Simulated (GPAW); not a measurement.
# Optical spectrum of BaTiO3, level by level, part 2 of 2

How far do the settings move the optical read-outs of BaTiO3? The cell comes from an older database entry, whose edges can differ from later determinations, mostly by under a per cent.

GPAW 26.7.0; DFT, PBE, plane-wave PAW (GPAW data sets), scalar-relativistic, RPA, optical limit.

So far, electronic dielectric constant ε∞, mean over x, y and z (by symmetry where fewer were run): step 3 (dielectric function, RPA) 5.81.

The database entry behind the starting cell differs from later determinations by our own check (c/a about 0.6 % short), so it need not match the best structure at ambient conditions.

## Step 7: ALDA kernel with scissors of 0.5 eV

Level of this step: DFT, PBE, plane-wave PAW (GPAW data sets), scalar-relativistic, linear-response TDDFT with the ALDA kernel, optical limit (GPAW).

The input, df.py:

```python
from gpaw.response.df import DielectricFunction

df = DielectricFunction('full.gpw', frequencies={'type': 'nonlinear', 'domega0': 0.03, 'omega2': 8},
                        ecut=70,
                        eta=0.12,
                        nbands=56,
                        eshift=0.5,
                        txt='df.txt')
for direction in ['x', 'z']:
    df.get_dielectric_function(xc='ALDA', direction=direction, filename=f'df_{direction}.csv')
```

The run is started by

```console
OMP_NUM_THREADS=1 python df.py
```

The program printed:

```text
Using integrator: PointIntegrator
NonLinearFrequencyDescriptor(from 0.000 to 90.926 eV, 532 points)
Nonperiodic BCs:  [False False False]
Using integrator: PointIntegrator
NonLinearFrequencyDescriptor(from 0.000 to 90.926 eV, 532 points)
Nonperiodic BCs:  [False False False]

Calculating chi0 body with:
    Ground state adapter containing:
    Number of spins: 1
    Number of kpoints: 512
    Number of irreducible kpoints: 75
    Number of completely occupied states: 20
    Number of partially occupied states: 20

    Linear response parametrization:
    q_c: [0.0, 0.0, 0.0]
[...]
Calculating chi0 optical extensions with:
    Ground state adapter containing:
    Number of spins: 1
    Number of kpoints: 512
    Number of irreducible kpoints: 75
    Number of completely occupied states: 20
    Number of partially occupied states: 20

    Linear response parametrization:
    Number of frequency points: 532
    Planewave cutoff: 70.0
    Number of bands: 56
    Number of planewaves: 81
    Broadening (eta): 0.12
Integrating chi0 head and wings.

Symmetries of q_c:
    Direct symmetries (Uq -> q): 8
    Indirect symmetries (TUq -> q): 8
In total 16 allowed symmetries.

75 groups of equivalent kpoints. 85.3515625% reduction.

Integral kind: spectral function wings
```

The job ended after 42 s (1 thread of Arm Neoverse V2, shared host; peak memory 1.2 GiB).

Numbers from this step:

| Quantity | Value |
| --- | --- |
| electronic dielectric constant ε∞, mean over x, y and z (by symmetry where fewer were run) | 5.530 |
| main peak of Im epsilon, first axis | 4.584 eV |

The runs together, line E ∥ x. Im ε, E ∥ x against photon energy; read off at these points:

```
photon energy (eV)  base run  ALDA kernel with scissors of 0.5 eV
              0.00         0                                    0
              0.50    0.0264                               0.0183
              1.00    0.0606                               0.0402
              1.50     0.122                               0.0719
              2.00     0.401                                0.133
              2.50      1.41                                0.415
              3.00      3.30                                 1.45
              3.50      5.29                                 3.38
              4.00      7.16                                 5.43
              4.07      7.53                                 5.30
              4.50      5.74                                 7.40
              4.56      5.29                                 7.74
              5.00      3.80                                 5.80
              5.50      2.71                                 3.84
              6.00      3.13                                 2.73
              6.50      2.91                                 3.16
              7.00      4.26                                 2.96
              7.21      4.81                                 3.69
              7.50      4.07                                 4.32
              7.73      3.64                                 4.89
              8.00      3.48                                 4.12
              8.50      4.51                                 3.57
              9.00      4.56                                 4.63
              9.50      3.66                                 4.61
             10.00      3.71                                 3.68
             10.50      4.02                                 3.75
             11.00      2.58                                 3.97
             11.50      2.33                                 2.56
             12.00      1.77                                 2.26
             12.50      1.29                                 1.71
             13.00     0.864                                 1.26
             13.50     0.710                                0.865
```

ε∞ goes from 5.81 to 5.53 and the main peak goes from 4.09 to 4.58 eV, at about the same cost with the bands' step included (this step alone took 42 s, against 31 s). Kernel and scissors change together here, so their effects are mixed.

## Step 8: ALDA kernel with scissors of 1 eV

The adiabatic LDA kernel adds short-range exchange and correlation to the response; in crystals it binds no excitons.

df.py, as its differences from that of step 7:

```diff
@@ -6,3 +6,3 @@
                         nbands=56,
-                        eshift=0.5,
+                        eshift=1,
                         txt='df.txt')
```

The run is started by

```console
OMP_NUM_THREADS=1 python df.py
```

The program printed:

```text
Using integrator: PointIntegrator
NonLinearFrequencyDescriptor(from 0.000 to 90.926 eV, 532 points)
Nonperiodic BCs:  [False False False]
Using integrator: PointIntegrator
NonLinearFrequencyDescriptor(from 0.000 to 90.926 eV, 532 points)
Nonperiodic BCs:  [False False False]

Calculating chi0 body with:
    Ground state adapter containing:
    Number of spins: 1
    Number of kpoints: 512
    Number of irreducible kpoints: 75
    Number of completely occupied states: 20
    Number of partially occupied states: 20

    Linear response parametrization:
    q_c: [0.0, 0.0, 0.0]
[...]
Calculating chi0 optical extensions with:
    Ground state adapter containing:
    Number of spins: 1
    Number of kpoints: 512
    Number of irreducible kpoints: 75
    Number of completely occupied states: 20
    Number of partially occupied states: 20

    Linear response parametrization:
    Number of frequency points: 532
    Planewave cutoff: 70.0
    Number of bands: 56
    Number of planewaves: 81
    Broadening (eta): 0.12
Integrating chi0 head and wings.

Symmetries of q_c:
    Direct symmetries (Uq -> q): 8
    Indirect symmetries (TUq -> q): 8
In total 16 allowed symmetries.

75 groups of equivalent kpoints. 85.3515625% reduction.

Integral kind: spectral function wings
```

The job ended after 46 s (1 thread; peak memory 1.2 GiB).

Read-outs, printed or worked out from the files:

- electronic dielectric constant ε∞, mean over x, y and z (by symmetry where fewer were run): 5.212
- main peak of Im epsilon, first axis: 5.084 eV

The runs together, line E ∥ x. Table of Im ε, E ∥ x by photon energy; read off at these points:

```
photon energy (eV)  base run  ALDA kernel with scissors of 1 eV
              0.00         0                                  0
              0.50    0.0264                             0.0132
              1.00    0.0606                             0.0283
              1.50     0.122                             0.0479
              2.00     0.401                             0.0781
              2.50      1.41                              0.138
              3.00      3.30                              0.419
              3.50      5.29                               1.46
              4.00      7.16                               3.39
              4.07      7.53                               3.62
              4.50      5.74                               5.43
              5.00      3.80                               7.40
              5.08      3.81                               7.77
              5.50      2.71                               5.81
              6.00      3.13                               3.85
              6.50      2.91                               2.72
              7.00      4.26                               3.16
              7.21      4.81                               3.11
              7.50      4.07                               2.96
              8.00      3.48                               4.34
              8.21      3.72                               4.89
              8.50      4.51                               4.12
              9.00      4.56                               3.58
              9.50      3.66                               4.62
             10.00      3.71                               4.60
             10.50      4.02                               3.69
             11.00      2.58                               3.75
             11.50      2.33                               3.98
             12.00      1.77                               2.56
             12.50      1.29                               2.25
             13.00     0.864                               1.71
             13.50     0.710                               1.26
```

ε∞ goes from 5.81 to 5.21 and the main peak goes from 4.09 to 5.08 eV, at about the same cost with the bands' step included (this step alone took 46 s, against 31 s). Kernel and scissors change together here, so their effects are mixed.

## Step 9: Runs side by side

Times include the step that made the bands; memory is that of the last step alone.

Times are for 1 thread of Arm Neoverse V2, shared host. Results by setting:

```
no.                                  run  electronic dielectric constant ε∞, mean over x, y and z (by symmetry where fewer were run)  main peak of Im epsilon, first axis (eV)     time  memory (GiB)
  1             dielectric function, RPA                                                                                       5.815                                     4.087  3.6 min          0.46
  2                     scissors of 2 eV                                                                                       4.643                                     6.089  3.5 min          0.47
  3                     scissors of 3 eV                                                                                       4.276                                     7.095  3.6 min          0.47
  4                          ALDA kernel                                                                                       5.916                                     4.083  3.8 min           1.2
  5  ALDA kernel with scissors of 0.5 eV                                                                                       5.530                                     4.584  3.7 min           1.2
  6    ALDA kernel with scissors of 1 eV                                                                                       5.212                                     5.084  3.8 min           1.2
```

## Step 10: Results

```json
{
  "electronic dielectric constant ε∞, mean over x, y and z (by symmetry where fewer were run) (RPA)": "5.81",
  "main peak of Im epsilon, first axis": "4.09 eV"
}
```

**Reading.** ε∞ moves most in “scissors of 3 eV” (-26 %), “scissors of 2 eV” (-20 %) and “ALDA kernel with scissors of 1 eV” (-10 %). On the mesh the gap is 1.81 eV and the least direct gap 2.08 eV, so on this mesh the band edges lie at different points. Across the runs of step 9 the electronic dielectric constant ε∞, mean over x, y and z (by symmetry where fewer were run) runs from 4.28 (scissors of 3 eV) to 5.92 (ALDA kernel). In the base spectrum excitons and phonon-assisted transitions are missing; PBE gaps are as a rule too small, which pulls the onset down and ε∞ up. Spin-orbit coupling is left out although heavy atoms are present. The sum runs over mesh points, so small or evenly spaced maxima can still be ripples of the mesh. In this version of GPAW the matrix elements of the optical limit are incomplete, which can lower ε − 1 by up to a tenth where first-row anions or d states rule, and shift it by more in d metals.

[Machine, clock and banner lines and Python warnings are left out of the logs.]

[Logs are printed without paths, hosts, clocks, repeated set-up lines and the standing remarks that a program may print on its own settings, such as how far it seeks lower states.]

[Hosts, paths, dates, database ids (printed as entryN), source tags and the programs' standing remarks are cut or masked in the printed files.]
